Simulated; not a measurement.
**The antisite Si_C (site 1) in SiC (P6_3mc) at charge 0**

How does the lattice of SiC (P6_3mc) respond to Si_C (site 1) at charge 0, and which states lie at the filling edge? The model is a cell of 108 host atoms with 1 C taken out and 1 Si put in.

Program: an electronic-structure code. Level of theory: plane-wave PAW DFT, r2SCAN; relaxation and single points of a defect supercell. Results are calculated unless marked as measured.

## (1) Starting point

The cell holds 108 atoms: 55 Si and 53 C. Cell: a = 9.236 Å, b = 9.236 Å, c = 15.108 Å, α = 90.0°, β = 90.0°, γ = 120.0°. It derives from SiC (space group P6_3mc). Nearest the centre at fractional (0.556, 0.444, 0.542): Si59 at 0.00 Å, Si89 at 1.89 Å, Si53 at 1.89 Å, Si101 at 1.89 Å, Si51 at 1.89 Å, C23 at 3.08 Å, C47 at 3.08 Å, C11 at 3.08 Å.

Known beforehand: the electronic dielectric constant, (7.09, 7.09, 7.35), and the static one, (10.43, 10.43, 10.95), computed on the host (DFPT, PBEsol, on the r2SCAN cell), and a cell off the functional's own equilibrium shifts the ionic part.

The cell's shortest repeat is 9.2 Å.

## (2) Relaxation, r2SCAN

Random displacements of about 0.05 Å break the site symmetry at the start, so that the relaxation can reach a distorted minimum if there is one. Forces are taken at one point at (¼, ¼, ¼).

Contents of q0.relax/input.yaml:

```yaml
crystal:
  lattice:
    - [9.23599493, 0.0, 0.0]
    - [-4.61799746, 7.99860624, 0.0]
    - [0.0, 0.0, 15.1078644]
  atoms:
    - { symbol: Si, position: [0.11111111, 0.22222222, 0.8329854] }
    - { symbol: Si, position: [0.22222222, 0.11111111, 0.3329854] }
    - { symbol: Si, position: [0.22222222, 0.11111111, 0.66650102] }
[... 1 atom line left out ...]
    - { symbol: Si, position: [0.0, 0.0, 0.49972248] }
[... 3 atom lines left out ...]
    - { symbol: C, position: [0.11111111, 0.22222222, 0.70799668] }
[... 1 atom line left out ...]
    - { symbol: C, position: [0.22222222, 0.11111111, 0.54152848] }
[... 2 atom lines left out ...]
    - { symbol: Si, position: [0.22222222, 0.44444444, 0.3329854] }
    - { symbol: Si, position: [0.22222222, 0.44444444, 0.66650102] }
[... 1 atom line left out ...]
    - { symbol: Si, position: [0.0, 0.33333333, 0.49972248] }
[... 5 atom lines left out ...]
    - { symbol: C, position: [0.22222222, 0.44444444, 0.54152848] }
[... 5 atom lines left out ...]
    - { symbol: Si, position: [0.0, 0.66666667, 0.49972248] }
[... 2 atom lines left out ...]
    - { symbol: C, position: [0.0, 0.66666667, 0.37436694] }
[... 4 atom lines left out ...]
    - { symbol: Si, position: [0.44444444, 0.22222222, 0.8329854] }
    - { symbol: Si, position: [0.55555556, 0.11111111, 0.3329854] }
    - { symbol: Si, position: [0.55555556, 0.11111111, 0.66650102] }
[... 1 atom line left out ...]
    - { symbol: Si, position: [0.33333333, 0.0, 0.49972248] }
[... 2 atom lines left out ...]
    - { symbol: C, position: [0.33333333, 0.0, 0.37436694] }
    - { symbol: C, position: [0.44444444, 0.22222222, 0.70799668] }
[... 1 atom line left out ...]
    - { symbol: C, position: [0.55555556, 0.11111111, 0.54152848] }
[... 1 atom line left out ...]
    - { symbol: Si, position: [0.44444444, 0.55555556, 0.8329854] }
    - { symbol: Si, position: [0.55555556, 0.44444444, 0.3329854] }
    - { symbol: Si, position: [0.55555556, 0.44444444, 0.66650102] }
[... 1 atom line left out ...]
    - { symbol: Si, position: [0.33333333, 0.33333333, 0.49972248] }
[... 2 atom lines left out ...]
    - { symbol: C, position: [0.33333333, 0.33333333, 0.37436694] }
    - { symbol: C, position: [0.44444444, 0.55555556, 0.70799668] }
[... 1 atom line left out ...]
    - { symbol: Si, position: [0.55555556, 0.44444444, 0.54152848] }
[... 2 atom lines left out ...]
    - { symbol: Si, position: [0.55555556, 0.77777778, 0.3329854] }
    - { symbol: Si, position: [0.55555556, 0.77777778, 0.66650102] }
[... 1 atom line left out ...]
    - { symbol: Si, position: [0.33333333, 0.66666667, 0.49972248] }
[... 2 atom lines left out ...]
    - { symbol: C, position: [0.33333333, 0.66666667, 0.37436694] }
[... 2 atom lines left out ...]
    - { symbol: C, position: [0.55555556, 0.77777778, 0.54152848] }
[... 5 atom lines left out ...]
    - { symbol: Si, position: [0.66666667, 0.0, 0.49972248] }
[... 3 atom lines left out ...]
    - { symbol: C, position: [0.77777778, 0.22222222, 0.70799668] }
[... 3 atom lines left out ...]
    - { symbol: Si, position: [0.77777778, 0.55555556, 0.8329854] }
    - { symbol: Si, position: [0.88888889, 0.44444444, 0.3329854] }
    - { symbol: Si, position: [0.88888889, 0.44444444, 0.66650102] }
[... 1 atom line left out ...]
    - { symbol: Si, position: [0.66666667, 0.33333333, 0.49972248] }
[... 2 atom lines left out ...]
    - { symbol: C, position: [0.66666667, 0.33333333, 0.37436694] }
    - { symbol: C, position: [0.77777778, 0.55555556, 0.70799668] }
[... 1 atom line left out ...]
    - { symbol: C, position: [0.88888889, 0.44444444, 0.54152848] }
[... 2 atom lines left out ...]
    - { symbol: Si, position: [0.88888889, 0.77777778, 0.3329854] }
    - { symbol: Si, position: [0.88888889, 0.77777778, 0.66650102] }
[... 1 atom line left out ...]
    - { symbol: Si, position: [0.66666667, 0.66666667, 0.49972248] }
[... 2 atom lines left out ...]
    - { symbol: C, position: [0.66666667, 0.66666667, 0.37436694] }
    - { symbol: C, position: [0.77777778, 0.88888889, 0.70799668] }
[... 1 atom line left out ...]
    - { symbol: C, position: [0.88888889, 0.77777778, 0.54152848] }
    - { symbol: C, position: [0.77777778, 0.88888889, 0.04152848] }
  host:
    repeats: [3, 3, 1]
    atoms:
      - { symbol: Si, position: [0.33333333, 0.66666667, 0.8329854] }
      - { symbol: Si, position: [0.66666667, 0.33333333, 0.3329854] }
      # ... 10 more atoms of the perfect host
basis:
  ecutwfc: 500
  xc_grid: 2
hamiltonian:
  xc: r2scan
  pseudopotentials: { kind: paw, paw: { folder: soft_1 } }
kpoints:
  mp_grid: { grid: [1, 1, 1], shift: [0.25, 0.25, 0.25] }
scf:
  occupations: { method: fixed }
  max_iter: 100
output:
  forces: true
  charged_corrections:
    epsilon: [7.09, 7.09, 7.35]
    static_epsilon: [10.43, 10.43, 10.95]
    defect_position: [0.555556, 0.444444, 0.541528]
relax:
  f_tol: 0.02
  max_steps: 80
  random_displacement: { amplitude: 0.05, seed: 5895 }
checkpoint:
  write: "../q0.relax.run"
  compress: false
  write_wavefunctions: true
  write_every: 100000
```

On the command line:

```
$ dft run input.yaml --threads 8 --pin off --max-ram 15073MiB --backend cpu --events-out ev --progress --plain --runs-dir out
```

Numbers of over 12 decimals in the logs are rounded to 6 here.

The log of the run:

```text
[... repeated set-up lines and file paths are left out, and long positions are rounded to six places ...]
Engine: dft, aarch64-unknown-linux-gnu
Pseudopotentials: kind: paw
Pseudopotential: Si, paw, valence charge 4, recommended cutoff 500 eV (meta_gga), soft_1/Si.paw
Pseudopotential: C, paw, valence charge 4, recommended cutoff 500 eV (meta_gga), soft_1/C.paw
Functional definition: r2SCAN
  parameter k0 = 0.174
  parameter k1 = 0.065
  parameter a1 = 4.9479
  exchange = r2scan_x(k0 = k0, k1 = k1, a1 = a1)
  correlation = r2scan_c
Crystal: 108 atoms, lattice volume = 1116.095 Å³
Basis set: ecut = 500 eV, 28399 PW (Γ), exchange–correlation on 144×144×240 points (8 copies of the dense FFT grid, shifted against one another)
Bands: 324, of which v1, the nominal top of the filled ones, is band 216 counted from 1 (215 counted from 0)
Symmetry: 1 space group operations
k-points: 1
Non-local potential: Si, projectors of the file, l = 0: 2, l = 1: 2, l = 2: 1
Non-local potential: C, projectors of the file, l = 0: 2, l = 1: 2, l = 2: 1
PAW form: soft (Blöchl's): semilocal exchange-correlation on the pseudo side does not see the compensation charge
PAW frozen core: Si, regenerated for the run's functional (the file was generated under x = pbe(κ = 0.804, μ = 0.219515), c = pbe(β = 0.066725))
PAW frozen core: C, regenerated for the run's functional (the file was generated under x = pbe(κ = 0.804, μ = 0.219515), c = pbe(β = 0.066725))
PAW one-centre angular grid: Si, 302 points (default); XC on 160 Gauss nodes
PAW one-centre angular grid: C, 302 points (default); XC on 219 of its mesh's 2255 points in the sphere
Initial density: superposition of atomic densities (chi_scale 0.1, normalization cell, long waves kept (reshape's long-wave potential 0.27 eV rms))
Initial wavefunctions: pseudopotential atomic-orbital guess
Functional: x = r2scan, c = r2scan; τ floored in thin density (d = 2e-4 eV/Å³)
SCF iter   1: F=—  HF=-48566.701107 eV  |F-HF|=—  |Δ(HF+E_count)|=         —  Δρ=1.31e-1  dr2=2.36e2  dr2_τ=2.68e1  ethr=3.10e-3  ⟨swp⟩=6.0  Hψ=1116  notcnv=0  defer=106
preconditioner: auto → Resta (q_TF=auto, 2.329 Å⁻¹)  ε∞=3.9  [insulator: Δε(μ)=3.262 eV  Ē_g=13.585 eV  n_scr=244 (ndim 8)  ℏωp=23.1 eV  f_vac=0.000  ε∞_Penn≈3.9]
SCF iter   2: F=—  HF=-48508.056169 eV  |F-HF|=—  |Δ(HF+E_count)|=    5.86e1  Δρ=4.93e-2  dr2=2.62e1  dr2_τ=2.62e0  ethr=3.10e-3  ⟨swp⟩=3.0  Hψ=678  notcnv=0  defer=106
SCF iter   3: F=—  HF=-48509.189258 eV  |F-HF|=—  |Δ(HF+E_count)|=    1.13e0  Δρ=1.84e-2  dr2=2.60e0  dr2_τ=9.42e-2  ethr=3.10e-3  ⟨swp⟩=3.0  Hψ=433  notcnv=0  defer=104
SCF iter   4: F=—  HF=-48509.643965 eV  |F-HF|=—  |Δ(HF+E_count)|=   4.55e-1  Δρ=2.20e-3  dr2=4.30e-2  dr2_τ=4.60e-3  ethr=6.01e-4  ⟨swp⟩=3.0  Hψ=550  notcnv=0  defer=106
SCF iter   5: F=—  HF=-48509.647010 eV  |F-HF|=—  |Δ(HF+E_count)|=   3.04e-3  Δρ=4.99e-4  dr2=2.90e-3  dr2_τ=2.39e-4  ethr=9.96e-6  ⟨swp⟩=3.0  Hψ=441  notcnv=0  defer=106
SCF iter   6: F=—  HF=-48509.647209 eV  |F-HF|=—  |Δ(HF+E_count)|=   1.99e-4  Δρ=1.44e-4  dr2=3.18e-4  dr2_τ=2.98e-5  ethr=6.71e-7  ⟨swp⟩=3.0  Hψ=542  notcnv=0  defer=106
SCF iter   7: F=—  HF=-48509.647200 eV  |F-HF|=—  |Δ(HF+E_count)|=   8.16e-6  Δρ=3.38e-5  dr2=1.38e-5  dr2_τ=8.63e-7  ethr=7.36e-8  ⟨swp⟩=2.0  Hψ=403  notcnv=0  defer=106
SCF iter   8: F=-48509.647202 eV  HF=-48509.647203 eV  |F-HF|=6.34e-7  |Δ(HF+E_count)|=   2.48e-6  Δρ=8.66e-6  dr2=1.27e-6  dr2_τ=1.01e-7  ethr=2.31e-9  ⟨swp⟩=4.0  Hψ=964  notcnv=0
SCF 1 converged in 8 iterations: F = -48509.647202 eV  dr2 = 1.27e-6
  greatest PAW one-centre occupation: 0.794 electrons in one spin orbital (limit 2), on the Si atom at site 58 (counted from 0), in its partial waves of l = 0
relax step   1: F+E_penalty+E_count = -48509.64720220 eV  Δ(F+E_penalty+E_count) = +0.000e0 eV  max|allowed force component| = 1.179e1 eV/Å  Δτ_max = 0.0000 Å  (8 SCF iters, dr2 threshold 1.00e-5 eV, accepted)
[... the SCF cycles and remarks between the steps are left out from here to the last step ...]
relax step   2: F+E_penalty+E_count = -48517.18437003 eV  Δ(F+E_penalty+E_count) = -7.537e0 eV  max|allowed force component| = 2.841e0 eV/Å  Δτ_max = 0.1949 Å  (5 SCF iters, dr2 threshold 1.00e-4 eV, accepted)
relax step   3: F+E_penalty+E_count = -48519.12102347 eV  Δ(F+E_penalty+E_count) = -1.937e0 eV  max|allowed force component| = 8.344e-1 eV/Å  Δτ_max = 0.1636 Å  (6 SCF iters, dr2 threshold 1.00e-4 eV, accepted)
relax step   4: F+E_penalty+E_count = -48519.20157926 eV  Δ(F+E_penalty+E_count) = -8.056e-2 eV  max|allowed force component| = 1.535e-1 eV/Å  Δτ_max = 0.0438 Å  (4 SCF iters, dr2 threshold 4.35e-5 eV, accepted)
relax step   5: F+E_penalty+E_count = -48519.20348240 eV  Δ(F+E_penalty+E_count) = -1.903e-3 eV  max|allowed force component| = 4.458e-2 eV/Å  Δτ_max = 0.0056 Å  (4 SCF iters, dr2 threshold 1.47e-6 eV, accepted)
SCF iter   1: F=—  HF=-48519.204376 eV  |F-HF|=—  |Δ(HF+E_count)|=         —  Δρ=1.33e-4  dr2=4.05e-4  dr2_τ=2.33e-4  ethr=5.67e-7  ⟨swp⟩=4.0  Hψ=603  notcnv=0  defer=106
SCF iter   2: F=—  HF=-48519.204321 eV  |F-HF|=—  |Δ(HF+E_count)|=   5.46e-5  Δρ=7.08e-5  dr2=6.71e-5  dr2_τ=3.38e-7  ethr=9.38e-8  ⟨swp⟩=3.0  Hψ=497  notcnv=0  defer=104
SCF iter   3: F=—  HF=-48519.203857 eV  |F-HF|=—  |Δ(HF+E_count)|=   4.64e-4  Δρ=1.40e-5  dr2=1.45e-6  dr2_τ=8.14e-8  ethr=1.55e-8  ⟨swp⟩=2.0  Hψ=370  notcnv=0  defer=103
SCF iter   4: F=-48519.203857 eV  HF=-48519.203857 eV  |F-HF|=2.08e-8  |Δ(HF+E_count)|=   2.47e-7  Δρ=3.23e-6  dr2=7.96e-8  dr2_τ=6.10e-9  ethr=2.31e-11  ⟨swp⟩=5.0  Hψ=1139  notcnv=0
SCF 6 converged in 4 iterations: F = -48519.203857 eV  dr2 = 7.96e-8
relax step   6: F+E_penalty+E_count = -48519.20385680 eV  Δ(F+E_penalty+E_count) = -3.744e-4 eV  max|allowed force component| = 2.966e-3 eV/Å  Δτ_max = 0.0018 Å  (4 SCF iters, accepted)
NSCF: frozen V_eff on 1 k-points
the band table was solved once a step of the walk had ended and its energy, with any forces and stress, was formed, with the checks that follow a solve (1753 applications of the Hamiltonian). They found nothing against the state; [...]
iter 1 solved again at ethr=1.84e-11 eV; its pass at ethr=3.10e-3 eV (dr2=7.96e-8 eV) is discarded
SCF iter   1: F=—  HF=-48519.203857 eV  |F-HF|=—  |Δ(HF+E_count)|=         —  Δρ=3.23e-6  dr2=7.96e-8  dr2_τ=6.10e-9  ethr=1.84e-11  ⟨swp⟩=1.0  Hψ=900  notcnv=0
SCF iter   2: F=-48519.203857 eV  HF=-48519.203857 eV  |F-HF|=1.27e-8  |Δ(HF+E_count)|=   1.82e-8  Δρ=1.93e-6  dr2=2.69e-8  dr2_τ=6.12e-10  ethr=1.84e-11  ⟨swp⟩=3.0  Hψ=760  notcnv=0
SCF 7 converged in 2 iterations: F = -48519.203857 eV  dr2 = 2.69e-8
NSCF: frozen V_eff on 1 k-points
the band table was solved once a step of the walk had ended and its energy, with any forces and stress, was formed, with the checks that follow a solve (1055 applications of the Hamiltonian). They found nothing against the state; [...]
SCF converged after 2 iterations
Free energy (F): -48519.203857 eV
Harris-Foulkes:  -48519.203857 eV  (|F-HF|=1.27e-8)
Internal energy: -48519.203857 eV  (E = F + TS)
E sigma→0 (E₀):  -48519.203857 eV
Fermi energy:    9.707903 eV
--- Per-component energies (eV) ---
  E_band       = 1401.742664
  E_kinetic    = 7189.203443
  E_local      = -5093.371749  (includes V_loc(G=0)·N_el)
  E_nonlocal   = 2389.417550
  E_hartree    = 1742.821891
  E_xc         = -5494.557491
  E_vxc        = -6363.279022  (∫ρ·V_xc dr)
  E_paw        = -33893.848826  (= ΣΔE_a)
  E_vpaw       = -500.967044  (= ΣTr[D̂ρ^β])
  E_aug_tail   = 0.000814  (compensation charges beyond the density's cutoff)
  E_vtau       = 295.094805  (kinetic-family band-sum trace: ∫τ·v_τ [+ j·A + Jᵃ·Aᵃ] dr)
  E_ewald      = -15353.352652
  E_core_change = -5.516836  (= ΣΔE_core)
  E_smearing   = -0.000000  (= −TS)
  E_closure    = 0.000000  (closes the sum)
  Σ components = -48519.203857   (vs F -48519.203857, Δ=0.00e0)
--- Forces (eV/Å), atoms counted from 1 ---
  atom   1  Si    -0.00007867     0.00120735     0.00074184
  atom   2  Si     0.00063464    -0.00071386    -0.00115092
  [... 8 atoms left out ...]
  atom  11  C      0.00074071     0.00128334    -0.00043989
  [... 11 atoms left out ...]
  atom  23  C     -0.00073122    -0.00001497    -0.00046123
  [... 23 atoms left out ...]
  atom  47  C     -0.00081770     0.00062849    -0.00033249
  [... 3 atoms left out ...]
  atom  51  Si     0.00243119    -0.00030550    -0.00198873
  [... 1 atom left out ...]
  atom  53  Si     0.00118486    -0.00253592     0.00253535
  [... 5 atoms left out ...]
  atom  59  Si    -0.00278772     0.00127771    -0.00161795
  [... 11 atoms left out ...]
  atom  71  C      0.00005409     0.00066645     0.00010980
  [... 17 atoms left out ...]
  atom  89  Si     0.00125438    -0.00128303     0.00164241
  [... 11 atoms left out ...]
  atom 101  Si     0.00206762    -0.00026367     0.00198654
  [... 5 atoms left out ...]
  atom 107  C     -0.00066398    -0.00078439    -0.00001863
  [... 1 atom left out ...]
  max |Σ_I F_I| component: 4.60e-2 eV/Å
--- Band table (eV) ---
  k-point 0: bands = ["-6.4012", "-6.1255", "-5.9331", "-5.8863", [... 316 left out ...] "18.1639", "18.2105", "18.2246", "18.2451"]
--- Relaxed structure (6 steps of the walk, 6 accepted, 0 SCFs on fresh bases) ---
  F+E_penalty+E_count = -48519.20385680 eV   max|allowed force component| = 2.966e-3 eV/Å
  atoms:
    - { symbol: Si, position: [0.111623, 0.221936, 0.833055] }
    - { symbol: Si, position: [0.220390, 0.110062, 0.330682] }
    [... 8 atoms left out ...]
    - { symbol: C, position: [0.217422, 0.106312, 0.541651] }
    [... 11 atoms left out ...]
    - { symbol: C, position: [0.217129, 0.445100, 0.541706] }
    [... 23 atoms left out ...]
    - { symbol: C, position: [0.554492, 0.105961, 0.541611] }
    [... 3 atoms left out ...]
    - { symbol: Si, position: [0.555579, 0.444463, 0.684975] }
    [... 1 atom left out ...]
    - { symbol: Si, position: [0.305309, 0.319934, 0.493574] }
    [... 5 atoms left out ...]
    - { symbol: Si, position: [0.555336, 0.444900, 0.543153] }
    [... 11 atoms left out ...]
    - { symbol: C, position: [0.555038, 0.783015, 0.541738] }
    [... 17 atoms left out ...]
    - { symbol: Si, position: [0.680095, 0.320040, 0.493460] }
    [... 11 atoms left out ...]
    - { symbol: Si, position: [0.680266, 0.694902, 0.493570] }
    [... 5 atoms left out ...]
    - { symbol: C, position: [0.893895, 0.782796, 0.541653] }
    [... 1 atom left out ...]
```

The job ended after 1.7 min (8 threads of Arm Neoverse V1, shared host; peak memory 3 GiB).

Step by step:

| step | energy less that of the first step (eV) | largest force component (eV/Å) |
| --- | --- | --- |
| 1 | 0.0000 | 11.7879 |
| 2 | -7.5372 | 2.8412 |
| 3 | -9.4738 | 0.8344 |
| 4 | -9.5544 | 0.1535 |
| 5 | -9.5563 | 0.0446 |
| 6 | -9.5567 | 0.0030 |

The atoms that moved most (Å, from the sites as typed, ahead of the random displacement):

| atom | dx | dy | dz | length |
| --- | --- | --- | --- | --- |
| Si51 | 0.001 | -0.001 | 0.280 | 0.280 |
| Si101 | -0.004 | 0.225 | -0.092 | 0.243 |
| Si53 | -0.196 | -0.108 | -0.092 | 0.242 |
| Si89 | 0.186 | -0.107 | -0.094 | 0.234 |
| C45 | 0.002 | -0.048 | 0.077 | 0.090 |
| C93 | 0.042 | 0.022 | 0.076 | 0.090 |
| C57 | -0.035 | 0.020 | 0.077 | 0.086 |
| C104 | -0.007 | 0.047 | -0.065 | 0.081 |

The largest force component ends at 0.0030 eV/Å, within the tolerance of 0.02 eV/Å. The energy fell by 9.56 eV, counted from the randomly displaced start.

Neighbours of Si59 at the end:

| atom | distance (Å) |
| --- | --- |
| Si89 | 2.133 |
| Si101 | 2.135 |
| Si53 | 2.136 |
| Si51 | 2.143 |
| C107 | 3.124 |
| C11 | 3.124 |
| C71 | 3.124 |
| C23 | 3.125 |
| C95 | 3.126 |
| C47 | 3.127 |
| C57 | 3.142 |
| C93 | 3.149 |
| C45 | 3.151 |
| Si50 | 3.165 |
| C92 | 3.182 |

(Continued in part 2 of 2.)

[Logs are printed without paths, hosts, clocks, repeated set-up lines and the standing remarks that a program may print on its own settings, such as how far it seeks lower states.]

[Hosts, paths, dates, database ids (printed as entryN), source tags and the programs' standing remarks are cut or masked in the printed files.]

[A defect's name tells the site on which it was built; relaxed atoms can leave that site.]

[For some hosts the program warned that the k-mesh of the response run may be too coarse for force constants and the static dielectric constant; such warnings are not shown here.]
